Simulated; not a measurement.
TiS (model structure) sheet: optical absorption. The cell holds 4 atoms: 2 Ti and 2 S. Cell: a = 3.302 Å, b = 3.302 Å, c = 18.360 Å, α = 90.0°, β = 90.0°, γ = 90.0°. All Sn replaced by Ti in a single layer of SnS. Vacuum lies along c. The calculation used DFT, PBE, plane-wave PAW, default files, scalar-relativistic, independent-particle optical response without local fields (and 2 further levels or steps), with response mesh 20×20×1, line width 0.1 eV, carrier damping 0.1 eV, cutoff 420 eV, Fermi-Dirac occupations, smearing width 0.1 eV, geometry relaxed in one of its runs. The gap on the path is 0 eV. The strongest absorbance peak is 5.52 eV and the peak absorbance is 18.3 %. It took 3 runs, 2.9 min in all on 4 threads of Arm Neoverse V2, shared host (the runs of this entry). At this level (PBE, independent particles) the TiS sheet is metallic or nearly so and absorbs 3.6 % of green light at normal incidence. In the base run the highest peak of the absorbance, the carriers’ rise at the lowest energies apart, is 18.3 % of normally incident light, at 5.52 eV (E ∥ x, up to 20 eV). Values taken over the cell's volume include its vacuum. The program's warnings: near symmetry operations not taken, optics band completion and optics on partly filled bands. The Fermi-Dirac width of 0.1 eV acts as an electron temperature of 1200 K in the carriers' term. The carriers' damping of 0.1 eV is typed, not computed; it shapes the response at the lowest energies. The run has no spin polarisation; magnetic order or correlation, untested here, could change the spectrum.

[Hosts, paths, dates, database ids (printed as entryN), source tags and the programs' standing remarks are cut or masked in the printed files.]
